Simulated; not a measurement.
# Cost against accuracy in the optics of GdTe

How far do the settings move the optical read-outs of GdTe?

Program: an electronic-structure code. Level of theory: DFT, PBE, plane-wave PAW, default files, scalar-relativistic, independent-particle optical response without local fields. Results are calculated unless marked as measured.

Report form: the programs' logs are mostly left out.

## (1) Set-up

The structure is hexagonal, space group P-6m2 (No. 187). The conventional cell has a = 4.142 Å, b = 4.142 Å, c = 4.105 Å, α = 90.00°, β = 90.00°, γ = 120.00°. Nearest to Gd lie 6 Te at 3.15 Å. Nearest to Te lie 6 Gd at 3.15 Å. Farther neighbours and most contacts between anions are not listed.

## (2) Spectrum

With the density converged, the vertical transitions are summed over the zone.

File input.yaml:

```yaml
crystal:
  lattice:
    - [4.1415481358, 0.0, 0.0]
    - [-2.0707740679, 3.5866858966, 0.0]
    - [0.0, 0.0, 4.10524389]
  atoms:
    - { symbol: Gd, position: [0.0, 0.0, 0.5], spin: 7.0 }
    - { symbol: Te, position: [0.6666666667, 0.3333333333, 0.0] }
magnetization:
  spin_polarized: true
kpoints:
  mp_grid: { grid: [8, 8, 7] }
scf:
  occupations: { method: fermi_dirac, width: 0.1 }
hamiltonian:
  xc: pbe
  pseudopotentials: { kind: paw }
output:
  optics:
    e_range: [0, 30]
    de: 0.05
    sigma: 0.15
    drude_damping: 0.03
    nscf_kmesh: { grid: [11, 11, 10] }
    bands: auto
```

Run with:

```sh
dft run input.yaml --threads 2 --pin off --max-ram 5120MiB --backend cpu --events-out ev --progress --plain --runs-dir out
```

Wall time 23 min (2 threads of Arm Neoverse N1, shared host); peak memory 2.6 GiB; 24 min of CPU time.

Read-outs, printed or worked out from the files:

| Quantity | Value |
| --- | --- |
| magnetization | 7.678 μB |
| absolute magnetization | 7.777 μB |
| site moments | 7.164, -0.03681 μB |
| main peak of the optical conductivity above 1 eV, first axis | 5.212 eV |
| Drude plasma energy, first axis | 2.162 eV |
| bands summed | 91 |
| spectra valid up to | 49.76 eV |
| program's estimate of the k-sum error in Im epsilon | 0.5 % |
| electrons in the f-sum | 30.62 |

The Im ε has structure finer than the step of the table below, so its rows give means over 1 eV, whole bins alone (the curve runs from 0.3 to 30 eV). Peaks (eV: height): E ∥ x or y 2.4: 10.3, 5.2: 14.3; E ∥ z 2.4: 15.1, 3.9: 15.1, 5.0: 14.8, 25.2: 2.07.

The Im ε by photon energy; means over each step:

| photon energy (eV) | E ∥ x or y | E ∥ z |
| --- | --- | --- |
| 1 | 4.80 | 4.60 |
| 2 | 8.51 | 9.29 |
| 3 | 7.43 | 9.84 |
| 4 | 8.36 | 12.4 |
| 5 | 12.2 | 12.9 |
| 6 | 8.14 | 9.29 |
| 7 | 4.74 | 5.92 |
| 8 | 3.59 | 2.98 |
| 9 | 2.78 | 1.99 |
| 10 | 1.77 | 1.20 |
| 11 | 1.45 | 1.19 |
| 12 | 1.02 | 0.762 |
| 13 | 0.641 | 0.596 |
| 14 | 0.572 | 0.456 |
| 15 | 0.448 | 0.279 |
| 16 | 0.355 | 0.266 |
| 17 | 0.266 | 0.194 |
| 18 | 0.172 | 0.143 |
| 19 | 0.157 | 0.104 |
| 20 | 0.143 | 0.101 |
| 21 | 0.515 | 0.367 |
| 22 | 0.597 | 0.293 |
| 23 | 0.766 | 0.704 |
| 24 | 1.20 | 1.19 |
| 25 | 1.69 | 1.87 |
| 26 | 1.54 | 1.48 |
| 27 | 0.723 | 0.734 |
| 28 | 0.449 | 0.495 |
| 29 | 0.346 | 0.348 |

## (3) Norm-conserving files

Norm-conserving potentials need a higher cutoff and treat the core region otherwise than PAW, so they check the potentials.

This step: DFT, PBE, plane waves, norm-conserving files, scalar-relativistic, independent-particle optical response without local fields.

Changes to input.yaml since step 2:

```diff
@@ -16,3 +16,3 @@
   xc: pbe
-  pseudopotentials: { kind: paw }
+  pseudopotentials: { kind: nc }
 output:
```

Run time: 0.03 s. Hardware: 2 threads; peak memory 0.09 GiB.

The run ended with an error.

The program's message: “Error: no pseudopotential record for Gd at <dir> Nothing was run.”

## (4) One more variant

In this try the input is made faulty on purpose, to show what that does.

This step: DFT, PBE, plane-wave PAW, default files, scalar-relativistic, independent-particle optical response without local fields.

input.yaml, the sections that differ from step 3:

```yaml
scf:
  occupations: { method: fermi_dirac, width: 0.1 }
  max_iter: 60
hamiltonian:
  xc: pbe
  pseudopotentials: { kind: paw }
output:
  optics:
    e_range: [0, 30]
    de: 1.0
    sigma: 0.05
    drude_damping: 0.03
    nscf_kmesh: { grid: [11, 11, 10] }
    bands: auto
# crystal, magnetization, kpoints: as in step 3
```

The job ended after 15 min (2 threads; peak memory 2.6 GiB).

The run was cut off at the time limit after its SCF cycle had converged; no result of it is taken.

The fault put into the input: rows far coarser than the lines (output.optics.de = 1.0 and output.optics.sigma = 0.05).

The base run's input doesn't have this fault.

## (5) Coarser mesh, 6×6×5

A change of the response mesh tests the sum over the zone.

input.yaml, the sections that differ from step 4:

```yaml
scf:
  occupations: { method: fermi_dirac, width: 0.1 }
output:
  optics:
    e_range: [0, 30]
    de: 0.05
    sigma: 0.15
    drude_damping: 0.03
    nscf_kmesh: { grid: [6, 6, 5] }
    bands: auto
# crystal, magnetization, kpoints, hamiltonian: as in step 4
```

Run time: 19 min. Hardware: 2 threads; peak memory 1.1 GiB.

Numbers from this step:

| Property | Result |
| --- | --- |
| bands summed | 85 |
| spectra valid up to | 45.83 eV |
| program's estimate of the k-sum error in Im epsilon | 0.06 % |
| electrons in the f-sum | 30.12 |

The Im ε, E ∥ x or y has structure finer than the step of the table below, so its rows give means over 1 eV, whole bins alone (the curve runs from 0.3 to 30 eV). Peaks (eV: height): base run 2.4: 10.3, 5.2: 14.3; coarser mesh, 6×6×5 2.4: 10.3, 5.2: 14.3.

The runs together, line E ∥ x or y. The Im ε, E ∥ x or y by photon energy; means over each step:

| photon energy (eV) | base run | coarser mesh, 6×6×5 |
| --- | --- | --- |
| 1 | 4.80 | 4.79 |
| 2 | 8.51 | 8.52 |
| 3 | 7.43 | 7.43 |
| 4 | 8.36 | 8.36 |
| 5 | 12.2 | 12.2 |
| 6 | 8.14 | 8.14 |
| 7 | 4.74 | 4.75 |
| 8 | 3.59 | 3.59 |
| 9 | 2.78 | 2.78 |
| 10 | 1.77 | 1.77 |
| 11 | 1.45 | 1.46 |
| 12 | 1.02 | 1.02 |
| 13 | 0.641 | 0.642 |
| 14 | 0.572 | 0.572 |
| 15 | 0.448 | 0.448 |
| 16 | 0.355 | 0.355 |
| 17 | 0.266 | 0.266 |
| 18 | 0.172 | 0.172 |
| 19 | 0.157 | 0.157 |
| 20 | 0.143 | 0.143 |
| 21 | 0.515 | 0.516 |
| 22 | 0.597 | 0.597 |
| 23 | 0.766 | 0.767 |
| 24 | 1.20 | 1.20 |
| 25 | 1.69 | 1.69 |
| 26 | 1.54 | 1.54 |
| 27 | 0.723 | 0.723 |
| 28 | 0.449 | 0.449 |
| 29 | 0.346 | 0.346 |

The conductivity's main peak above 1 eV stays at 5.21 eV and the Drude plasma energy along the first axis stays at 2.16 eV, at about the same cost.

## (6) Summary of results

| Item | Value |
| --- | --- |
| main peak of the optical conductivity above 1 eV, first axis | 5.21 eV |
| Drude plasma energy, first axis | 2.16 eV |

The Drude plasma energy along the first axis changes by under 1 % in “coarser mesh, 6×6×5”. Along x the bare Drude plasma energy is 2.2 eV; Re ε first rises through zero at 0.60 eV, far lower, because interband transitions screen the carriers. Im ε is 4.7 there, so the loss peak at that energy is weak. In the base run ε includes the program's bounded estimate of what the bands above those summed add. The carriers' damping of 0.03 eV is typed, not computed; at 0.8 eV the carriers give 11 % of Im ε along the first axis; the rest comes from the sum over bands, which at low energy also holds close bands and the noise of the mesh. Open f shells are treated without a Hubbard term, which puts f bands too near the Fermi level. Spin-orbit coupling is left out although heavy atoms are present. The magnetic state comes from one start and need not be the lowest. The Fermi-Dirac width of 0.1 eV acts as an electron temperature of 1200 K in the carriers' term. Besides steps told in other documents, this task had 1 step that the program refused or didn't finish and 1 step that ran out of time; those not told in a step above aren't shown.

[Logs are printed without paths, hosts, clocks, repeated set-up lines and the standing remarks that a program may print on its own settings, such as how far it seeks lower states.]

[Hosts, paths, dates, database ids (printed as entryN), source tags and the programs' standing remarks are cut or masked in the printed files.]
